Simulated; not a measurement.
# EuCu2Ge2: which magnetic order is lowest, part 2 of 2

A self-consistent run ends on one state, which hangs on the start. Several orders of EuCu2Ge2 are therefore started and their energies compared.

Plane-wave spin-polarised DFT; first run at LDA with U = 3.6 eV on Eu f; each input names its own settings.

So far. Step 2 (Run 1 (ferro +)): The run ends ferromagnetic, with moments up to 6.81 μB.

In doubt: couplings from runs with rigid moments are approximate, which bears on exchange couplings and what follows from them.

## (3) Run 2 (antiferro q=(0,0,1/2) +−)

Level of this step: LDA with U = 3.6 eV on Eu f; plane-wave spin-polarised DFT, collinear, default PAW files, self-consistent single point.

Wavevectors q are in fractions of the reciprocal vectors of the first cell as typed.

Now an order with opposed moments, at the same cutoff and smearing.

The cell is doubled to 10 atoms to hold this order.

input.yaml

```yaml
crystal:
  lattice:
    - [-2.0836735606, 2.0836735606, 5.0880753189]
    - [2.0836735606, -2.0836735606, 5.0880753189]
    - [4.1673471212, 4.1673471212, -10.1761506378]
  atoms:
    - { symbol: Eu, position: [0.0, 0.0, 0.0], spin: 7.0 }
    - { symbol: Eu, position: [0.0, 0.0, 0.5], spin: -7.0 }
    - { symbol: Cu, position: [0.25, 0.75, 0.25] }
    - { symbol: Cu, position: [0.25, 0.75, 0.75] }
    - { symbol: Cu, position: [0.75, 0.25, 0.25] }
    - { symbol: Cu, position: [0.75, 0.25, 0.75] }
    - { symbol: Ge, position: [0.62407861, 0.62407861, 0.0] }
    - { symbol: Ge, position: [0.62407861, 0.62407861, 0.5] }
    - { symbol: Ge, position: [0.37592139, 0.37592139, 0.0] }
    - { symbol: Ge, position: [0.37592139, 0.37592139, 0.5] }
magnetization:
  spin_polarized: true
kpoints:
  mp_grid: { grid: [12, 12, 6] }
hamiltonian:
  xc: lda
  hubbard:
    sites: [{ species: Eu, l: f, u_eff: 3.6 }]
    projectors: ortho-atomic
scf:
  occupations: { method: fermi_dirac, width: 0.1 }
checkpoint:
  write: ground.run
  compress: false
  write_wavefunctions: false
  write_every: 100000
```

On the command line:

```bash
$ dft run input.yaml --threads 4 --pin off --max-ram 8192MiB --backend cpu --events-out ev --progress --plain --runs-dir out
```

Numbers of over 12 decimals in the logs are rounded to 6 here.

The program printed:

```text
Engine: dft, aarch64-unknown-linux-gnu
Pseudopotentials: kind: paw
Pseudopotential: Eu, paw, valence charge 17, recommended cutoff 420 eV (normal), Eu.paw
Pseudopotential: Cu, paw, valence charge 19, recommended cutoff 420 eV (normal), Cu.paw
Pseudopotential: Ge, paw, valence charge 14, recommended cutoff 420 eV (normal), Ge.paw
Functional definition: SPW92
  exchange = slater_x
  correlation = pw_c
Crystal: 10 atoms, lattice volume = 176.727 Å³
Basis set: ecut = 420 eV, 3379 PW (Γ)
Bands: 108, of which v1, the nominal top of the filled ones, is band 83 counted from 1 (82 counted from 0)
Symmetry: 8 space group operations
Space group: Cmmm (ITA 65), of the structure as read, at distance tolerance 5.6e-5 Å
Magnetic group: BNS 65.490 (UNI 588), of the structure as read, at distance tolerance 5.6e-5 Å
k-points: 154 of 864
Non-local potential: Eu, projectors of the file, l = 0: 3, l = 1: 2, l = 2: 2, l = 3: 3
Non-local potential: Cu, projectors of the file, l = 0: 3, l = 1: 2, l = 2: 3, l = 3: 1
Non-local potential: Ge, projectors of the file, l = 0: 2, l = 1: 2, l = 2: 3, l = 3: 1
PAW form: soft (Blöchl's): semilocal exchange-correlation on the pseudo side does not see the compensation charge
PAW frozen core: Eu, regenerated for the run's functional, and the local potential with it (the file was generated under x = pbe(κ = 0.804, μ = 0.219515), c = pbe(β = 0.066725))
PAW frozen core: Cu, regenerated for the run's functional, and the local potential with it (the file was generated under x = pbe(κ = 0.804, μ = 0.219515), c = pbe(β = 0.066725))
PAW frozen core: Ge, regenerated for the run's functional, and the local potential with it (the file was generated under x = pbe(κ = 0.804, μ = 0.219515), c = pbe(β = 0.066725))
PAW one-centre angular grid: Eu, 590 points (default); XC on 64 Gauss nodes
PAW one-centre angular grid: Cu, 590 points (default); XC on 64 Gauss nodes
PAW one-centre angular grid: Ge, 590 points (default); XC on 64 Gauss nodes
Initial density: superposition of atomic densities (chi_scale 0.1, normalization cell, long waves kept (reshape's long-wave potential 0.00 eV rms))
Starting magnetic order: antiferromagnet; a translation exchanges its spin sublattices: spin-degenerate at every k-point
Initial wavefunctions: pseudopotential atomic-orbital guess
Functional: x = slater, c = lda
SCF iter   1: F=—  HF=-60226.285028 eV  |F-HF|=—  |Δ(HF+E_count)|=         —  Δρ=1.20e-1 (↑1.20e-1 ↓1.20e-1)  dr2=7.72e1  dr2_m=8.57e-1  M=0.000 μB ∫|m|=14.052 μB  β_m=0.30  ethr=3.10e-3  ⟨swp⟩=4.9  Hψ=105358  notcnv=0  defer=1532
preconditioner: auto → Kerker (q_TF=auto, 2.700 Å⁻¹)  [metal: Δε(μ)=0.006 eV  Ē_g=14.840 eV  σ=0.100 eV  W_gap=0.01  n_scr=70 (ndim 8)  ℏωp=31.8 eV  f_vac=0.000  D(μ)=5.49/eV (n_scr^D=28)]
spin=Collinear: Kerker preconditioning applied to the charge; magnetization (m = ρ↑ − ρ↓) channel mixes plain (no charge-response kernel on spin).
[...]
SCF iter   7: F=—  HF=-60221.243224 eV  |F-HF|=—  |Δ(HF+E_count)|=   6.47e-3  Δρ=1.93e-3 (↑1.93e-3 ↓1.93e-3)  dr2=1.81e-2  dr2_m=8.39e-4  M=-0.000 μB ∫|m|=14.143 μB  β_m=0.86  ethr=1.07e-4  ⟨swp⟩=2.0  Hψ=42721  notcnv=0
SCF iter   8: F=—  HF=-60221.264156 eV  |F-HF|=—  |Δ(HF+E_count)|=   2.09e-2  Δρ=1.46e-3 (↑1.42e-3 ↓1.46e-3)  dr2=7.70e-3  dr2_m=1.55e-3  M=0.000 μB ∫|m|=14.103 μB  β_m=0.75  ethr=1.09e-5  ⟨swp⟩=2.3  Hψ=52223  notcnv=0
SCF iter   9: F=—  HF=-60221.268445 eV  |F-HF|=—  |Δ(HF+E_count)|=   4.29e-3  Δρ=1.14e-3 (↑1.14e-3 ↓1.14e-3)  dr2=5.61e-3  dr2_m=9.00e-4  M=0.000 μB ∫|m|=14.094 μB  β_m=0.88  ethr=4.64e-6  ⟨swp⟩=2.2  Hψ=61368  notcnv=0
SCF iter  10: F=—  HF=-60221.274292 eV  |F-HF|=—  |Δ(HF+E_count)|=   5.85e-3  Δρ=9.48e-4 (↑9.48e-4 ↓9.47e-4)  dr2=4.42e-3  dr2_m=5.85e-4  M=-0.000 μB ∫|m|=14.074 μB  β_m=0.53  ethr=3.38e-6  ⟨swp⟩=2.5  Hψ=63016  notcnv=0
SCF iter  11: F=—  HF=-60221.276199 eV  |F-HF|=—  |Δ(HF+E_count)|=   1.91e-3  Δρ=3.84e-4 (↑3.84e-4 ↓3.48e-4)  dr2=6.67e-4  dr2_m=2.87e-5  M=0.001 μB ∫|m|=14.064 μB  β_m=0.72  ethr=2.66e-6  ⟨swp⟩=2.0  Hψ=66834  notcnv=0
SCF iter  12: F=—  HF=-60221.275970 eV  |F-HF|=—  |Δ(HF+E_count)|=   2.29e-4  Δρ=1.60e-4 (↑8.42e-5 ↓1.60e-4)  dr2=5.38e-5  dr2_m=1.26e-5  M=-0.000 μB ∫|m|=14.068 μB  β_m=0.86  ethr=4.02e-7  ⟨swp⟩=2.0  Hψ=58129  notcnv=0
Initial density: handed on by an earlier stage of this run
iter 1 solved again at ethr=2.03e-7 eV; its pass at ethr=6.02e-7 eV (dr2=3.37e-4 eV) is discarded
SCF iter   1: F=—  HF=-60221.276805 eV  |F-HF|=—  |Δ(HF+E_count)|=         —  Δρ=5.39e-4 (↑5.39e-4 ↓4.51e-4)  dr2=1.09e-3  dr2_m=1.90e-4  M=-0.000 μB ∫|m|=14.052 μB  ethr=2.03e-7  ⟨swp⟩=2.7  Hψ=225066  notcnv=0
iteration 1: the SCF starts in the orbital order of the open f shells that the search before it chose, by its bands or by converging an SCF in each of two, with that order's moments; no other order was found more than 0.2 meV higher (one found slightly lower counts as degenerate)
preconditioner: auto → Kerker (q_TF=auto, 2.700 Å⁻¹)  [metal: Δε(μ)=0.000 eV  Ē_g=16.121 eV  σ=0.100 eV  W_gap=0.00  n_scr=70 (ndim 8)  ℏωp=31.8 eV  f_vac=0.000  D(μ)=3.62/eV (n_scr^D=20)]
spin=Collinear: Kerker preconditioning applied to the charge; magnetization (m = ρ↑ − ρ↓) channel mixes plain (no charge-response kernel on spin).
SCF iter   2: F=—  HF=-60221.281291 eV  |F-HF|=—  |Δ(HF+E_count)|=   4.49e-3  Δρ=2.70e-3 (↑2.70e-3 ↓2.27e-3)  dr2=3.16e-2  dr2_m=3.88e-3  M=0.004 μB ∫|m|=14.099 μB  β_m=0.30  ethr=2.03e-7  ⟨swp⟩=3.2  Hψ=82985  notcnv=0
SCF iter   3: F=—  HF=-60221.277273 eV  |F-HF|=—  |Δ(HF+E_count)|=   4.02e-3  Δρ=7.27e-4 (↑7.27e-4 ↓6.50e-4)  dr2=9.54e-4  dr2_m=3.76e-4  M=-0.000 μB ∫|m|=14.055 μB  β_m=0.27  ethr=2.03e-7  ⟨swp⟩=3.0  Hψ=73597  notcnv=0  defer=169
SCF iter   4: F=—  HF=-60221.276886 eV  |F-HF|=—  |Δ(HF+E_count)|=   3.87e-4  Δρ=2.01e-4 (↑1.93e-4 ↓2.01e-4)  dr2=9.88e-4  dr2_m=5.85e-6  M=0.001 μB ∫|m|=14.063 μB  β_m=0.47  ethr=2.03e-7  ⟨swp⟩=2.2  Hψ=61158  notcnv=0  defer=535
SCF iter   5: F=—  HF=-60221.276727 eV  |F-HF|=—  |Δ(HF+E_count)|=   1.59e-4  Δρ=3.14e-4 (↑3.14e-4 ↓3.11e-4)  dr2=3.39e-4  dr2_m=2.27e-5  M=0.000 μB ∫|m|=14.058 μB  β_m=0.42  ethr=2.03e-7  ⟨swp⟩=2.0  Hψ=39794  notcnv=0  defer=535
SCF iter   6: F=—  HF=-60221.276661 eV  |F-HF|=—  |Δ(HF+E_count)|=   6.62e-5  Δρ=2.13e-4 (↑2.13e-4 ↓1.69e-4)  dr2=9.00e-5  dr2_m=2.88e-5  M=-0.000 μB ∫|m|=14.056 μB  β_m=0.71  ethr=2.03e-7  ⟨swp⟩=2.0  Hψ=46779  notcnv=0  defer=535
Error: SIGTERM received: cancelled by the caller after 6 completed SCF iterations
```

It took 6.3 min on 4 threads of Arm Neoverse V1, shared host; peak memory 4.5 GiB.

The run was cut off at its time limit.

The program's message: “Error: SIGTERM received: cancelled by the caller after 6 completed SCF iterations”

## (4) Start 3: antiferro q=(1/2,1/2,1/2) +−

The density is converged from the given moments; the state reached depends on that start.

This order needs a doubled cell of 10 atoms.

input.yaml, the sections that differ from step 3:

```yaml
crystal:
  lattice:
    - [-4.1673471212, 4.1673471212, 10.1761506378]
    - [0.0, 0.0, 10.1761506378]
    - [0.0, 4.1673471212, 0.0]
  atoms:
    - { symbol: Eu, position: [0.0, 0.0, 0.0], spin: 7.0 }
    - { symbol: Eu, position: [0.5, 0.0, 0.0], spin: -7.0 }
    - { symbol: Cu, position: [0.5, 0.75, 0.5] }
    - { symbol: Cu, position: [0.0, 0.75, 0.5] }
    - { symbol: Cu, position: [0.0, 0.25, 0.5] }
    - { symbol: Cu, position: [0.5, 0.25, 0.5] }
    - { symbol: Ge, position: [0.0, 0.62407861, 0.0] }
    - { symbol: Ge, position: [0.5, 0.62407861, 0.0] }
    - { symbol: Ge, position: [0.0, 0.37592139, 0.0] }
    - { symbol: Ge, position: [0.5, 0.37592139, 0.0] }
kpoints:
  mp_grid: { grid: [6, 12, 12] }
# magnetization, hamiltonian, scf, checkpoint: as in step 3
```

The program printed:

```text
[...]
Free energy (F): -60221.275054 eV
[...]
Internal energy: -60221.147941 eV  (E = F + TS)
E sigma→0 (E₀):  -60221.211498 eV
Entropy (-TS):   -0.127113 eV (-12.711 meV/atom)
Fermi energy:    13.097995 eV
[...]
Occupation matrices written to <dir>
[key lines of the parts left out:]
SCF converged after 25 iterations (14 of them in the search for the orbital order of the open f shells)
Magnetization: 0.0000 μB (83.0000 up, 83.0000 down)
```

Wall time 6.3 min (4 threads); peak memory 3.3 GiB; 25 min of CPU time.

Site moment by atom:

| atom | site moment (μB) |
| --- | --- |
| Eu1 | 6.81 |
| Eu2 | -6.81 |
| Cu3 | 0.00 |
| Cu4 | 0.00 |
| Cu5 | 0.00 |
| Cu6 | 0.00 |
| Ge7 | 0.01 |
| Ge8 | -0.01 |
| Ge9 | 0.01 |
| Ge10 | -0.01 |

The run ends antiferromagnetic, with moments up to 6.81 μB, 0.486 meV an atom below the first run in free energy.

## (5) Run 4 (antiferro q=(0,1/2,0) +−)

The cell is doubled to 10 atoms to hold this order.

This run holds the same structure in another cell (a 11.760 → 5.880 Å, b 10.176 → 11.760 Å, c 4.167 → 5.880 Å, α 90.0 → 138.5°, β 69.2 → 138.5°, γ 30.1 → 60.2°).

input.yaml, the sections that differ from step 4:

```yaml
crystal:
  lattice:
    - [-2.0836735606, 2.0836735606, 5.0880753189]
    - [4.1673471212, -4.1673471212, 10.1761506378]
    - [2.0836735606, 2.0836735606, -5.0880753189]
  atoms:
    - { symbol: Eu, position: [0.0, 0.0, 0.0], spin: 7.0 }
    - { symbol: Eu, position: [0.0, 0.5, 0.0], spin: -7.0 }
    - { symbol: Cu, position: [0.25, 0.375, 0.5] }
    - { symbol: Cu, position: [0.25, 0.875, 0.5] }
    - { symbol: Cu, position: [0.75, 0.125, 0.5] }
    - { symbol: Cu, position: [0.75, 0.625, 0.5] }
    - { symbol: Ge, position: [0.62407861, 0.312039305, 0.0] }
    - { symbol: Ge, position: [0.62407861, 0.812039305, 0.0] }
    - { symbol: Ge, position: [0.37592139, 0.187960695, 0.0] }
    - { symbol: Ge, position: [0.37592139, 0.687960695, 0.0] }
kpoints:
  mp_grid: { grid: [12, 6, 12] }
# magnetization, hamiltonian, scf, checkpoint: as in step 4
```

The program printed:

```text
Engine: dft, aarch64-unknown-linux-gnu
Pseudopotentials: kind: paw
Pseudopotential: Eu, paw, valence charge 17, recommended cutoff 420 eV (normal), Eu.paw
Pseudopotential: Cu, paw, valence charge 19, recommended cutoff 420 eV (normal), Cu.paw
Pseudopotential: Ge, paw, valence charge 14, recommended cutoff 420 eV (normal), Ge.paw
Functional definition: SPW92
  exchange = slater_x
  correlation = pw_c
Crystal: 10 atoms, lattice volume = 176.727 Å³
Basis set: ecut = 420 eV, 3409 PW (Γ)
[...]
SCF iter   7: F=—  HF=-60221.250021 eV  |F-HF|=—  |Δ(HF+E_count)|=   4.44e-3  Δρ=1.58e-3 (↑1.55e-3 ↓1.58e-3)  dr2=1.40e-2  dr2_m=2.42e-4  M=0.000 μB ∫|m|=14.160 μB  β_m=0.87  ethr=1.07e-4  ⟨swp⟩=1.9  Hψ=68343  notcnv=0
SCF iter   8: F=—  HF=-60221.264774 eV  |F-HF|=—  |Δ(HF+E_count)|=   1.48e-2  Δρ=1.42e-3 (↑1.42e-3 ↓1.21e-3)  dr2=6.26e-3  dr2_m=1.34e-3  M=-0.000 μB ∫|m|=14.125 μB  β_m=0.73  ethr=8.41e-6  ⟨swp⟩=2.0  Hψ=90012  notcnv=0
SCF iter   9: F=—  HF=-60221.268817 eV  |F-HF|=—  |Δ(HF+E_count)|=   4.04e-3  Δρ=1.44e-3 (↑1.44e-3 ↓1.43e-3)  dr2=8.22e-3  dr2_m=1.56e-3  M=-0.000 μB ∫|m|=14.108 μB  β_m=0.87  ethr=3.77e-6  ⟨swp⟩=2.1  Hψ=92571  notcnv=0
```

Run time: 6.5 min. Hardware: 4 threads; peak memory 6.3 GiB.

Residual by cycle:

cycle, log10 residual and a bar from the least value:
```
        1        1.9 ##############################
        2        0.8 ######################
        3        0.0 ################
        4        0.1 #################
        5       -0.5 ############
        6       -0.8 ###########
        7       -1.9 ###
        8       -2.2 
        9       -2.1 #
```

The run was cut off at its time limit.

After 9 cycles the residual stands at 0.0082.

## (6) Energies of the orders

Lowest of the starts tried; no proof of the ground state. Ranking, by row:

| typed order | final state | order kept | energy over the lowest (meV an atom) | energy (meV a magnetic atom) | largest moment (μB) | net moment (μB a cell) | atoms |
| --- | --- | --- | --- | --- | --- | --- | --- |
| antiferro q=(1/2,1/2,1/2) +- | antiferromagnetic | yes | 0 | 0 | 6.81 | 0 | 10 |
| ferro + | ferromagnetic | yes | 0.486 | 2.428 | 6.81 | 6.944 | 5 |

## (7) Outcome

- lowest state found: antiferromagnetic (typed antiferro q=(1/2,1/2,1/2) +−)
- largest site moment in that state: 6.81 μB
- net moment a cell in that state: 0 μB
- next state: ferromagnetic, 2.43 meV a magnetic atom higher

Of the runs that finished, the antiferromagnetic state from the start «antiferro q=(1/2,1/2,1/2) +−» lies lowest, with moments up to 6.81 μB, 2.4 meV a magnetic atom below the next, a ferromagnetic state. The moments on Eu change by no more than 1 % between the orders, so they keep their size. A coupling run on the lowest state with moments reads a negative rotation (-3.7 meV a cell at q = (0.00, 0.00, 0.33) of its cell, a point of a coarse mesh), so another order, collinear or not, may lie lower; for orders in the ranking the self-consistent energies outweigh this reading. Not in the ranking, since the run did not finish: «antiferro q=(0,0,1/2) +−» and «antiferro q=(0,1/2,0) +−».

Caveats: Only free energies at a smearing of 0.1 eV are compared; with states at the Fermi level the differences shift at zero width. Only 2 distinct end states were reached, which is no proof of the ground state: further patterns and wavevectors are not in the ranking. The cell is a computed entry of a database, at its computed volume; whether it is the phase that this substance takes at low temperature was not checked, so the results belong to this structure alone. The 4f shell is half filled, so it carries no orbital moment to first order.

[Logs and program files are shortened in this print: banners, set-up blocks, solver, clock and traceback lines can be left out without a mark of their own.]

[Logs are printed without paths, hosts, clocks, repeated set-up lines and the standing remarks that a program may print on its own settings, such as how far it seeks lower states.]

[Hosts, paths, dates, database ids (printed as entryN), source tags and the programs' standing remarks are cut or masked in the printed files.]

[Where a cell is said to come from a database of computed structures, the database is the Materials Project.]
